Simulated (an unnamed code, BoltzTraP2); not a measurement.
# Carriers in NaYS2, part 2 of 4

Aim: where do the bands of NaYS2 have their extrema, how heavy are electrons and holes, and what Seebeck coefficient follows?

unnamed code; DFT LDA, scalar-relativistic, plane waves, PAW.

So far, gap on the ground-state mesh (eV): step 2 (a first look on a coarse mesh) 2.10; step 3 (relaxing the atoms, k-mesh 9×9×9, smearing width 0.02 eV) 2.18.

## (4) Bands over the whole zone

Transport needs the bands over the whole zone. They are solved at fixed density on 15×15×15 points, with empty bands.

input.yaml reads:

```yaml
crystal:
  lattice:
    - [1.9801999974, 1.1432690015, 6.622333]
    - [-1.9801999974, 1.1432690015, 6.622333]
    - [0.0, -2.286538003, 6.622333]
  atoms:
    - { symbol: Na, position: [1.0, 0.0, 0.0] }
    - { symbol: "Y", position: [0.5, 0.5, 0.5] }
    - { symbol: S, position: [0.2415094488, 0.2415094488, 0.2415094488] }
    - { symbol: S, position: [0.7584905512, 0.7584905512, 0.7584905512] }
kpoints:
  mp_grid: { grid: [9, 9, 9] }
  band_path:
    path:
      - [[0.0, 0.0, 0.0], [0.5, 0.5, 0.5], [0.81346399, 0.18653601, 0.5]]
      - [[0.5, -0.18653601, 0.18653601], [0.5, 0.0, 0.0], [0.0, 0.0, 0.0], [0.34326801, -0.34326801, 0.0]]
      - [[0.65673199, 0.0, 0.34326801], [0.5, 0.0, 0.5], [0.0, 0.0, 0.0]]
    npoints: 8
hamiltonian:
  xc: lda
scf:
  occupations: { method: gaussian, width: 0.01 }
  n_extra_bands: 10
output:
  eigenvalues: true
  boltztrap: { nscf_kmesh: [15, 15, 15] }
checkpoint:
  read: start.run
  write: ck
  compress: false
  write_wavefunctions: false
  write_every: 100000
```

Command:

```
$ dft run input.yaml --threads 2 --pin off --max-ram 5120MiB --backend cpu --events-out ev --progress --plain --runs-dir out
```

Numbers of over 12 decimals in the logs are rounded to 6 here.

Log:

```text
Warning: checkpoint.read: basis.fft_grid_basis: the saved state records [[1, -1, 0], [0, 1, 0], [0, -1, 1]]; without it this run's FFT boxes would lie on [[1, 0, -1], [0, 1, -1], [0, 0, 1]]; this run lays them on the saved basis, on which the saved density and orbitals are stored
[...]
Crystal: 4 atoms, lattice volume = 89.954 Å³
Basis set: ecut = 420 eV, 1763 PW (Γ), FFT grids on a1−a2, a2, −a2+a3
Bands: 26, of which v1, the nominal top of the filled ones, is band 16 counted from 1 (15 counted from 0)
Symmetry: 12 space group operations
[...]
k-points: 85 of 729
[...]
SCF iter   1: F=—  HF=-6958.869222 eV  |F-HF|=—  |Δ(HF+E_count)|=         —  Δρ=9.40e-6  dr2=2.78e-8  ethr=1.06e-5  ⟨swp⟩=3.1  Hψ=15346  notcnv=0
eigensolver tolerance schedule: the retry pair's looser diagonalisation over-reported the residual by 122209.17 of it (diagonalisation noise at an unbounded share of the residual, at the tolerance the schedule requests for it); recorded, not acted on — ethr = c·dr2/N_el stays at c = 1.0e-1
[...]
SCF iter   2: F=—  HF=-6958.869224 eV  |F-HF|=—  |Δ(HF+E_count)|=   1.70e-6  Δρ=7.39e-6  dr2=1.99e-8  ethr=8.67e-11  ⟨swp⟩=5.2  Hψ=8335  notcnv=0
SCF iter   3: F=-6958.869224 eV  HF=-6958.869224 eV  |F-HF|=9.68e-9  |Δ(HF+E_count)|=   1.21e-8  Δρ=4.09e-6  dr2=5.98e-9  ethr=6.23e-11  ⟨swp⟩=1.0  Hψ=5185  notcnv=0
SCF 1 converged in 3 iterations: F = -6958.869224 eV  dr2 = 5.98e-9
[...]
NSCF: frozen V_eff on 59 k-points
[...]
SCF converged after 3 iterations
Free energy (F): -6958.869224 eV
[...]
Internal energy: -6958.869224 eV  (E = F + TS)
E sigma→0 (E₀):  -6958.869224 eV
Fermi energy:    6.528900 eV
[...]
--- Band table (eV; the first three rows and the last of 85) ---
  k-point 0: bands = [... 12 lower, 3.7667, 5.2763, 5.4408, 5.4408, 8.8061, 8.8061, 9.2745, 9.3292, ... 6 higher]
  k-point 1: bands = [... 12 lower, 3.8062, 4.8831, 5.2833, 5.3355, 8.7268, 9.0692, 9.3581, 9.8453, ... 6 higher]
  k-point 2: bands = [... 12 lower, 3.8624, 3.8832, 4.9866, 5.1960, 8.4824, 9.6280, 9.6396, 10.3556, ... 6 higher]
  k-point 84: bands = [... 12 lower, 3.8594, 4.4824, 4.8638, 5.1843, 8.6579, 9.0937, 9.3704, 10.2904, ... 6 higher]
```

The job ended after 18 s (2 threads of Arm Neoverse V2, shared host; peak memory 0.58 GiB).

Electronic bands along the path, in eV, zero at the Fermi level of the run; v1 is the highest filled band, c1 the lowest empty one:

| point | v4 | v3 | v2 | v1 | c1 | c2 | c3 | c4 |
| --- | --- | --- | --- | --- | --- | --- | --- | --- |
| Γ | -2.76 | -1.25 | -1.09 | -1.09 | 2.28 | 2.28 | 2.75 | 2.80 |
| halfway | -2.74 | -1.88 | -1.14 | -1.14 | 2.30 | 2.30 | 2.65 | 3.55 |
| T | -2.71 | -2.67 | -1.19 | -1.19 | 2.32 | 2.32 | 2.53 | 4.40 |
| halfway | -2.72 | -2.36 | -2.07 | -1.54 | 2.12 | 2.29 | 3.79 | 3.85 |
| H2 | -3.26 | -2.72 | -2.34 | -2.04 | 2.50 | 3.03 | 3.58 | 4.61 |
| jump to H0 | -3.26 | -2.72 | -2.34 | -2.04 | 2.50 | 3.03 | 3.58 | 4.61 |
| halfway | -2.95 | -2.44 | -2.41 | -2.34 | 2.28 | 3.49 | 3.78 | 4.27 |
| L | -2.96 | -2.66 | -2.21 | -1.80 | 1.56 | 4.00 | 4.11 | 4.94 |
| halfway | -2.91 | -2.63 | -1.61 | -1.43 | 1.89 | 3.22 | 3.26 | 3.91 |
| Γ | -2.76 | -1.25 | -1.09 | -1.09 | 2.28 | 2.28 | 2.75 | 2.80 |
| halfway | -3.27 | -2.56 | -2.02 | -1.55 | 2.54 | 2.58 | 3.67 | 3.91 |
| S0 | -3.39 | -2.67 | -2.38 | -2.08 | 2.53 | 3.29 | 3.34 | 4.53 |
| jump to S2 | -3.39 | -2.67 | -2.38 | -2.08 | 2.53 | 3.29 | 3.34 | 4.53 |
| halfway | -2.74 | -2.56 | -2.33 | -1.87 | 1.61 | 3.49 | 3.75 | 4.83 |
| F | -2.57 | -2.37 | -1.95 | -1.92 | 1.06 | 3.94 | 3.98 | 4.13 |
| halfway | -2.86 | -2.62 | -1.62 | -1.41 | 1.82 | 3.05 | 3.20 | 4.42 |
| Γ | -2.76 | -1.25 | -1.09 | -1.09 | 2.28 | 2.28 | 2.75 | 2.80 |

On this path the gap is indirect, 2.15 eV, with the valence top at Γ and the conduction bottom at F. The least direct gap is 2.97 eV.

## (5) Locating the extrema

An extremum need not lie on a mesh point. Small steps around each candidate give slope and curvature, and a Newton step moves towards the true extremum.

input.yaml, the sections that differ from step 4:

```yaml
kpoints:
  mp_grid: { grid: [9, 9, 9] }
output:
  eigenvalues: true
  eigenstates:
    kpoints:
      - [0.066666667, -0.466666667, -0.466666667]
      - [0.086196359, -0.486196359, -0.466666667]
      - [0.07794214, -0.455391193, -0.489217613]
      - [0.131979326, -0.401354007, -0.401354007]
      - [0.088449208, -0.472503281, -0.482612594]
      - [0.072503281, -0.488449208, -0.450720739]
      - [0.126659269, -0.43429322, -0.420483642]
      - [0.03429322, -0.526659269, -0.512849691]
      - [0.120822655, -0.412510679, -0.43642957]
      - [0.028456606, -0.504876727, -0.528795618]
      - [0.047136974, -0.447136974, -0.466666667]
      - [0.055391193, -0.47794214, -0.44411572]
      - [0.001354007, -0.531979326, -0.531979326]
      - [0.044884125, -0.460830052, -0.450720739]
      - [0.060830052, -0.444884125, -0.482612594]
      - [0.006674064, -0.499040113, -0.512849691]
      - [0.099040113, -0.406674064, -0.420483642]
      - [0.012510679, -0.520822655, -0.496903764]
      - [0.104876727, -0.428456606, -0.404537715]
# crystal, hamiltonian, scf, checkpoint: as in step 4
```

Log:

```text
[...]
Crystal: 4 atoms, lattice volume = 89.954 Å³
Basis set: ecut = 420 eV, 1763 PW (Γ), FFT grids on a1−a2, a2, −a2+a3
Bands: 26, of which v1, the nominal top of the filled ones, is band 16 counted from 1 (15 counted from 0)
Symmetry: 12 space group operations
[...]
k-points: 85 of 729
[...]
SCF iter   3: F=-6958.869224 eV  HF=-6958.869224 eV  |F-HF|=9.68e-9  |Δ(HF+E_count)|=   1.21e-8  Δρ=4.09e-6  dr2=5.98e-9  ethr=6.23e-11  ⟨swp⟩=1.0  Hψ=5185  notcnv=0
SCF 1 converged in 3 iterations: F = -6958.869224 eV  dr2 = 5.98e-9
[...]
SCF converged after 3 iterations
Free energy (F): -6958.869224 eV
[...]
Internal energy: -6958.869224 eV  (E = F + TS)
E sigma→0 (E₀):  -6958.869224 eV
Fermi energy:    6.528900 eV
[...]
--- Band table (eV; the first three rows and the last of 85) ---
  k-point 0: bands = [... 12 lower, 3.7667, 5.2763, 5.4408, 5.4408, 8.8061, 8.8061, 9.2745, 9.3292, ... 6 higher]
  k-point 1: bands = [... 12 lower, 3.8062, 4.8831, 5.2833, 5.3355, 8.7268, 9.0692, 9.3581, 9.8453, ... 6 higher]
  k-point 2: bands = [... 12 lower, 3.8624, 3.8832, 4.9866, 5.1960, 8.4824, 9.6280, 9.6396, 10.3556, ... 6 higher]
  k-point 84: bands = [... 12 lower, 3.8594, 4.4824, 4.8638, 5.1843, 8.6579, 9.0937, 9.3704, 10.2904, ... 6 higher]
```

The job ended after 5 s (2 threads; peak memory 0.43 GiB).

## (6) Search between mesh points

input.yaml, the sections that differ from step 5:

```yaml
output:
  eigenvalues: true
  eigenstates:
    kpoints:
      - [0.001003565, -0.499400414, -0.499400414]
      - [0.007513463, -0.505910312, -0.499400414]
      - [0.004762056, -0.495641923, -0.506917397]
      - [0.022774452, -0.477629528, -0.477629528]
      - [0.008264413, -0.501345952, -0.504715723]
      - [0.002949103, -0.506661262, -0.494085105]
      - [0.021001099, -0.488609266, -0.484006073]
      - [-0.009787583, -0.519397948, -0.514794756]
      - [0.019055561, -0.481348418, -0.489321382]
      - [-0.011733122, -0.512137101, -0.520110065]
      - [-0.005506332, -0.492890517, -0.499400414]
      - [-0.002754926, -0.503158905, -0.491883432]
      - [-0.020767321, -0.521171301, -0.521171301]
      - [-0.006257282, -0.497454876, -0.494085105]
      - [-0.000941973, -0.492139567, -0.504715723]
      - [-0.018993969, -0.510191563, -0.514794756]
      - [0.011794714, -0.47940288, -0.484006073]
      - [-0.017048431, -0.51745241, -0.509479447]
      - [0.013740252, -0.486663727, -0.478690764]
# crystal, kpoints, hamiltonian, scf, checkpoint: as in step 5
```

Log:

```text
[...]
Crystal: 4 atoms, lattice volume = 89.954 Å³
Basis set: ecut = 420 eV, 1763 PW (Γ), FFT grids on a1−a2, a2, −a2+a3
Bands: 26, of which v1, the nominal top of the filled ones, is band 16 counted from 1 (15 counted from 0)
Symmetry: 12 space group operations
[...]
k-points: 85 of 729
[...]
--- Band table (eV; the first three rows and the last of 85) ---
  k-point 0: bands = [... 12 lower, 3.7667, 5.2763, 5.4408, 5.4408, 8.8061, 8.8061, 9.2745, 9.3292, ... 6 higher]
  k-point 1: bands = [... 12 lower, 3.8062, 4.8831, 5.2833, 5.3355, 8.7268, 9.0692, 9.3581, 9.8453, ... 6 higher]
  k-point 2: bands = [... 12 lower, 3.8624, 3.8832, 4.9866, 5.1960, 8.4824, 9.6280, 9.6396, 10.3556, ... 6 higher]
  k-point 84: bands = [... 12 lower, 3.8594, 4.4824, 4.8638, 5.1843, 8.6579, 9.0937, 9.3704, 10.2904, ... 6 higher]
[key lines of the parts left out:]
SCF converged after 3 iterations
Free energy (F): -6958.869224 eV
Fermi energy:    6.528900 eV
```

The job ended after 5.1 s (2 threads; peak memory 0.43 GiB; 9.9 s of CPU time).

## (7) Curvature at the band edges

The curvature is taken from levels at small steps around each extremum, in 13 directions and at two step lengths.

input.yaml, the sections that differ from step 6:

```yaml
output:
  eigenvalues: true
  eigenstates:
    kpoints:
      - [3.465e-06, -0.499998018, -0.499998018]
      - [0.002524734, -0.502519287, -0.499998018]
      - [0.00145912, -0.498542363, -0.502909329]
      - [0.008435281, -0.491566202, -0.491566202]
      - [0.002815575, -0.500751521, -0.502056626]
      - [0.000756967, -0.502810128, -0.497939411]
      - [0.007748466, -0.49581863, -0.494035824]
      - [-0.004175923, -0.507743019, -0.505960213]
      [... 98 more points cut here ...]
# crystal, kpoints, hamiltonian, scf, checkpoint: as in step 6
```

Log:

```text
[...]
Crystal: 4 atoms, lattice volume = 89.954 Å³
Basis set: ecut = 420 eV, 1763 PW (Γ), FFT grids on a1−a2, a2, −a2+a3
Bands: 26, of which v1, the nominal top of the filled ones, is band 16 counted from 1 (15 counted from 0)
Symmetry: 12 space group operations
[...]
k-points: 85 of 729
[...]
SCF iter   3: F=-6958.869224 eV  HF=-6958.869224 eV  |F-HF|=9.68e-9  |Δ(HF+E_count)|=   1.21e-8  Δρ=4.09e-6  dr2=5.98e-9  ethr=6.23e-11  ⟨swp⟩=1.0  Hψ=5185  notcnv=0
SCF 1 converged in 3 iterations: F = -6958.869224 eV  dr2 = 5.98e-9
[...]
SCF converged after 3 iterations
Free energy (F): -6958.869224 eV
[...]
Internal energy: -6958.869224 eV  (E = F + TS)
E sigma→0 (E₀):  -6958.869224 eV
Fermi energy:    6.528900 eV
[...]
--- Band table (eV; the first three rows and the last of 85) ---
  k-point 0: bands = [... 12 lower, 3.7667, 5.2763, 5.4408, 5.4408, 8.8061, 8.8061, 9.2745, 9.3292, ... 6 higher]
  k-point 1: bands = [... 12 lower, 3.8062, 4.8831, 5.2833, 5.3355, 8.7268, 9.0692, 9.3581, 9.8453, ... 6 higher]
  k-point 2: bands = [... 12 lower, 3.8624, 3.8832, 4.9866, 5.1960, 8.4824, 9.6280, 9.6396, 10.3556, ... 6 higher]
  k-point 84: bands = [... 12 lower, 3.8594, 4.4824, 4.8638, 5.1843, 8.6579, 9.0937, 9.3704, 10.2904, ... 6 higher]
```

Wall time 8.3 s (2 threads); peak memory 0.43 GiB; 16 s of CPU time.

Numbers from this step:

```yaml
gap: 2.147 eV
least_direct_gap_at_the_extrema: 2.974 eV
```

Principal masses from central differences at 0.008 and 0.03 1/Å; none where several bands meet, where no mass tensor could be fitted or where the gap at the point is too small for a parabola. Band extrema:

```csv
band,point,k1,k2,k3,valleys in the zone,degeneracy,E - E_VBM (eV),direct gap there (eV),m1 (m_e),m2 (m_e),m3 (m_e),DOS mass of one valley (m_e),conductivity mass (m_e),non-parabolicity (1/eV)
conduction,F,0,-0.5,-0.5,3,1,2.147,2.974,0.335,0.481,2,0.686,0.539,-
valence,Γ,0,0,0,1,2,0,3.365,-,-,-,-,-,-
```

Cartesian directions of the cell. Directional masses, by row:

| band | point | branch from the edge | offset from the edge (eV) | m along 100 (m_e) | m along 010 (m_e) | m along 001 (m_e) | m along 110 (m_e) | m along 101 (m_e) | m along 011 (m_e) | m along 111 (m_e) |
| --- | --- | --- | --- | --- | --- | --- | --- | --- | --- | --- |
| conduction | F | 1 | 0 | 0.644 | 0.399 | 0.668 | 0.832 | 1.15 | 0.616 | 1.63 |
| valence | Γ | 1 | 0 | 0.91 | 0.91 | 3.39 | 0.91 | 1.44 | 1.61 | 1.13 |
| valence | Γ | 2 | 0 | 0.235 | 0.235 | 3.39 | 0.235 | 0.439 | 0.425 | 0.346 |

Band alignment, in eV, zero at the valence-band maximum:

```csv
,energy (eV)
conduction F,2.15
valence Γ,0.00
valence Γ,0.00
```

The refined gap is 2.147 eV, 29 meV under the value on the ground-state mesh, which misses an extremum.

[end of part 2 of 4]

[Launcher and loader lines and one remark on files are left out of these logs.]

[Logs are printed without paths, hosts, clocks, repeated set-up lines and the standing remarks that a program may print on its own settings, such as how far it seeks lower states.]

[Hosts, paths, dates, database ids (printed as entryN), source tags and the programs' standing remarks are cut or masked in the printed files.]
